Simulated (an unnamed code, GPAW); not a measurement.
# Cost against accuracy in the optics of Ni2TeSe (model structure), part 2 of 2

Settings are changed, step by step, from a base run on Ni2TeSe (model structure). The structure is a model built here, which may or may not match a known phase. It was built so: 1 of the 2 Te atoms of the cell replaced by Se in the P6_3/mmc structure of NiTe. The cell is first relaxed with the unnamed code.

GPAW 26.7.0; DFT, revPBE, plane-wave PAW (GPAW data sets), scalar-relativistic, RPA, optical limit.

So far. Step 3 (Ground state): There are states at the Fermi level within the smearing, so the occupations stay smeared and the carriers get a Drude term.

## 8. Local-field cutoff, 100 eV

Local fields come from the short-wavelength part of the response; the cutoff sets how many plane waves describe it.

df.py

```python
from gpaw.response.df import DielectricFunction

df = DielectricFunction('full.gpw', frequencies={'type': 'nonlinear', 'domega0': 0.03, 'omega2': 8},
                        ecut=100,
                        eta=0.05,
                        nbands=56,
                        rate=0.1,
                        txt='df.txt')
for direction in ['z']:
    df.get_dielectric_function(xc='RPA', direction=direction, filename=f'df_{direction}.csv')
```

Run with:

```console
$ OMP_NUM_THREADS=1 python df.py
```

Numbers of over 12 decimals in the logs are rounded to 6 here.

What it wrote:

```text
Using integrator: PointIntegrator
NonLinearFrequencyDescriptor(from 0.000 to 94.979 eV, 536 points)
Nonperiodic BCs:  [False False False]
Using integrator: PointIntegrator
NonLinearFrequencyDescriptor(from 0.000 to 94.979 eV, 536 points)
Nonperiodic BCs:  [False False False]
Using integrator: PointIntegrator

Calculating chi0 body with:
    Ground state adapter containing:
    Number of spins: 2
    Number of kpoints: 864
    Number of irreducible kpoints: 242
    Number of completely occupied states: 18
    Number of partially occupied states: 24

[...]
Integral kind: spectral function wings

Calculating drude chi0 with:
    Number of frequency points:536
    Plasma frequency decay rate: 0.1 eV

    Ground state adapter containing:
    Number of spins: 2
    Number of kpoints: 864
    Number of irreducible kpoints: 242
    Number of completely occupied states: 18
    Number of partially occupied states: 24

Symmetries of q_c:
    Direct symmetries (Uq -> q): 2
    Indirect symmetries (TUq -> q): 2
In total 4 allowed symmetries.

242 groups of equivalent kpoints. 71.990741% reduction.

Integral kind: intraband
Plasma frequency:
[[4.67+0.j   0.  -0.04j 0.  +0.02j]
 [0.  -0.04j 4.67+0.j   0.02-0.j  ]
 [0.  +0.02j 0.02-0.j   5.53+0.j  ]]
```

The runs together. Table of Im ε by photon energy; read off at these points:

```
photon energy (eV)  base run  local-field cutoff, 100 eV
             0.500       185                         185
             0.750      44.6                        44.5
             0.944      43.5                        43.2
             1.000      40.8                        40.8
             1.250      27.2                        27.1
             1.500      15.8                        15.9
             1.750      11.0                        11.0
             2.000      8.28                        8.33
             2.250      6.46                        6.51
             2.500      5.96                        5.98
             2.750      7.07                        7.07
             3.000      8.00                        7.97
             3.250      7.62                        7.55
             3.500      12.2                        12.0
             3.679      14.4                        14.3
             3.750      9.25                        9.25
             4.000      9.56                        9.57
             4.156      11.3                        11.3
             4.250      9.35                        9.36
             4.500      5.34                        5.34
             4.750      4.84                        4.84
             5.000      4.60                        4.61
             5.250      3.65                        3.66
             5.500      2.37                        2.38
             5.750      4.26                        4.25
             6.000      5.58                        5.54
             6.250      4.46                        4.44
             6.500      4.69                        4.64
             6.750      6.38                        6.29
             6.820      6.98                        6.91
             7.000      6.75                        6.72
             7.250      4.33                        4.33
             7.500      5.14                        5.12
             7.750      3.53                        3.52
             8.000      3.45                        3.45
             8.250      3.24                        3.22
             8.500      2.65                        2.63
             8.750      3.27                        3.21
             9.000      4.08                        4.05
             9.250      2.70                        2.70
             9.500      2.14                        2.14
             9.750      2.56                        2.55
            10.000      3.09                        3.05
            10.250      2.92                        2.92
            10.500      2.82                        2.81
            10.750      2.88                        2.87
            11.000      2.85                        2.87
            11.250      2.56                        2.59
            11.500      1.94                        1.96
            11.750      1.68                        1.70
            12.000      1.55                        1.56
            12.250      1.78                        1.80
            12.500      1.61                        1.64
            12.750      1.55                        1.57
            13.000      1.59                        1.59
            13.250      1.28                        1.29
            13.500      1.29                        1.30
            13.750      1.22                        1.23
            14.000      1.14                        1.16
            14.250      1.25                        1.26
            14.500      1.09                        1.10
            14.750     0.991                        1.00
```

The Im ε (base run) has a distinct peak at 3.68 eV. 

## 9. Coarser mesh, 6×6×6

A change of the response mesh tests the sum over the zone.

This step: DFT, revPBE, plane-wave PAW (GPAW data sets), scalar-relativistic, bands at fixed density (GPAW 26.7.0).

nscf.py

```python
from ase.dft.bandgap import bandgap
from gpaw import GPAW, FermiDirac

calc = GPAW('gs.gpw').fixed_density(kpts={'size': (6, 6, 6), 'gamma': True}, nbands=62, convergence={'bands': 56},
                                    occupations=FermiDirac(0.05), txt='nscf.txt')
print('gap (eV)', bandgap(calc, output=None)[0])
print('direct gap (eV)', bandgap(calc, direct=True, output=None)[0])
print('top band over the Fermi level (eV)', min(calc.get_eigenvalues(kpt=k)[55] for k in range(len(calc.get_ibz_k_points()))) - calc.get_fermi_level())
calc.write('full.gpw', mode='all')
```

Run with:

```console
$ OMP_NUM_THREADS=1 python nscf.py
```

What it wrote:

```text
Diagonalizing LCAO Hamiltonian
Converting LCAO to pw mode
convergence criteria:
- Maximum integral of absolute [eigenst]ate change: 4e-08 eV^2 / valence electron
maximum number of iterations: 150

SCF iterations
|iter     |      energy | eigst |  dens |  magmom |
|iter:   1||             | +3.13 |       |  +0.0002|
|iter:   2||             | +2.21 |       |  +0.0002|
|iter:   3||             | +1.25 |       |  +0.0002|
[...]
|iter:  13||             | -6.76 |       |  +0.0002|
|iter:  14||             | -7.31 |       |  +0.0002|
|iter:  15||             | -7.72c|       |  +0.0002|
SCF steps: 15
  __  _  _
 | _ |_)|_||  |
 |__||  | ||/\| - 26.7.0

Versions:
  Python: 3.12.14
  ASE:    3.29.0
  Numpy:  2.5.5
  Scipy:  1.18.1
  Libxc:  7.0.0

Input parameters:
  mode=PW(ecut=400.0),
  convergence={'bands': 56},
  gpts=array([20, 20, 25]),
  kpts=MonkhorstPack(size=(6, 6, 6), gamma=True),
  maxiter=150,
  nbands=62,
  occupations=Occupations(name='fermi-dirac', width=0.05, fixmagmom=False),
  parallel={},
  xc=XC(name='revPBE')

--- standard output ---
gap (eV) 0.0
direct gap (eV) 0.0
top band over the Fermi level (eV) 26.187644
```

## 10. Dielectric function on the coarser mesh, 6×6×6

This step: DFT, revPBE, plane-wave PAW (GPAW data sets), scalar-relativistic, RPA, optical limit (GPAW 26.7.0).

df.py

```python
from gpaw.response.df import DielectricFunction

df = DielectricFunction('full.gpw', frequencies={'type': 'nonlinear', 'domega0': 0.03, 'omega2': 8},
                        ecut=50,
                        eta=0.05,
                        nbands=56,
                        rate=0.1,
                        txt='df.txt')
for direction in ['x']:
    df.get_dielectric_function(xc='RPA', direction=direction, filename=f'df_{direction}.csv')
```

Run with:

```console
$ OMP_NUM_THREADS=1 python df.py
```

What it wrote:

```text
Using integrator: PointIntegrator
NonLinearFrequencyDescriptor(from 0.000 to 93.938 eV, 535 points)
Nonperiodic BCs:  [False False False]
Using integrator: PointIntegrator
NonLinearFrequencyDescriptor(from 0.000 to 93.938 eV, 535 points)
Nonperiodic BCs:  [False False False]
Using integrator: PointIntegrator

Calculating chi0 body with:
    Ground state adapter containing:
    Number of spins: 2
    Number of kpoints: 216
    Number of irreducible kpoints: 68
    Number of completely occupied states: 18
    Number of partially occupied states: 24

[...]
Integral kind: spectral function wings

Calculating drude chi0 with:
    Number of frequency points:535
    Plasma frequency decay rate: 0.1 eV

    Ground state adapter containing:
    Number of spins: 2
    Number of kpoints: 216
    Number of irreducible kpoints: 68
    Number of completely occupied states: 18
    Number of partially occupied states: 24

Symmetries of q_c:
    Direct symmetries (Uq -> q): 2
    Indirect symmetries (TUq -> q): 2
In total 4 allowed symmetries.

68 groups of equivalent kpoints. 68.518519% reduction.

Integral kind: intraband
Plasma frequency:
[[4.78+0.j   0.  -0.05j 0.  +0.04j]
 [0.  -0.05j 4.78+0.j   0.03-0.j  ]
 [0.  +0.04j 0.03-0.j   5.9 +0.j  ]]
```

The sum runs over mesh points 0.31 Å⁻¹ apart with no interpolation, so peaks are partly noise of the mesh, and the Drude plasma energy, a sum over the Fermi surface, isn't converged.

The Im ε has structure finer than the step of the table below, so its rows give means over 0.5 eV, whole bins alone (the curve runs from 0.305 to 15.0 eV). Peaks (eV: height): base run 0.94: 50.0.

The runs together. Table of Im ε by photon energy; means over each step:

| photon energy (eV) | base run | dielectric function on the coarser mesh, 6×6×6 |
| --- | --- | --- |
| 1.0 | 37.6 | 38.4 |
| 1.5 | 24.2 | 26.6 |
| 2.0 | 14.3 | 14.2 |
| 2.5 | 9.69 | 8.76 |
| 3.0 | 8.51 | 9.30 |
| 3.5 | 8.37 | 9.16 |
| 4.0 | 9.04 | 8.75 |
| 4.5 | 8.46 | 8.61 |
| 5.0 | 7.01 | 7.07 |
| 5.5 | 4.72 | 3.67 |
| 6.0 | 3.73 | 4.07 |
| 6.5 | 4.22 | 4.79 |
| 7.0 | 5.40 | 5.04 |
| 7.5 | 6.22 | 6.86 |
| 8.0 | 6.44 | 6.39 |
| 8.5 | 4.57 | 3.48 |
| 9.0 | 3.18 | 2.96 |
| 9.5 | 2.93 | 3.39 |
| 10.0 | 2.82 | 3.11 |
| 10.5 | 2.15 | 2.24 |
| 11.0 | 2.17 | 2.25 |
| 11.5 | 1.74 | 1.87 |
| 12.0 | 1.47 | 1.35 |
| 12.5 | 1.40 | 1.08 |
| 13.0 | 1.15 | 1.13 |
| 13.5 | 1.07 | 1.13 |
| 14.0 | 1.10 | 1.17 |
| 14.5 | 1.06 | 0.979 |

## 11. Results

**Reading.** The carriers' damping of 0.1 eV is typed, not computed; it shapes the response at the lowest energies. Spin-orbit coupling is left out although heavy atoms are present. The magnetic state comes from one start and need not be the lowest. In this version of GPAW the matrix elements of the optical limit are incomplete, which can lower ε − 1 by up to a tenth where first-row anions or d states rule, and shift it by more in d metals. GPAW's carrier term has the form −ωp²/(ω + i·rate)², which damps like twice the rate and fails at low energy, so the curves leave the lowest energies out. In the base run the sum runs over mesh points 0.20 Å⁻¹ apart with no interpolation, so peaks are partly noise of the mesh, and the Drude plasma energy, a sum over the Fermi surface, isn't converged.

[Machine, clock and banner lines and Python warnings are left out of the logs.]

[Logs are printed without paths, hosts, clocks, repeated set-up lines and the standing remarks that a program may print on its own settings, such as how far it seeks lower states.]

[Hosts, paths, dates, database ids (printed as entryN), source tags and the programs' standing remarks are cut or masked in the printed files.]
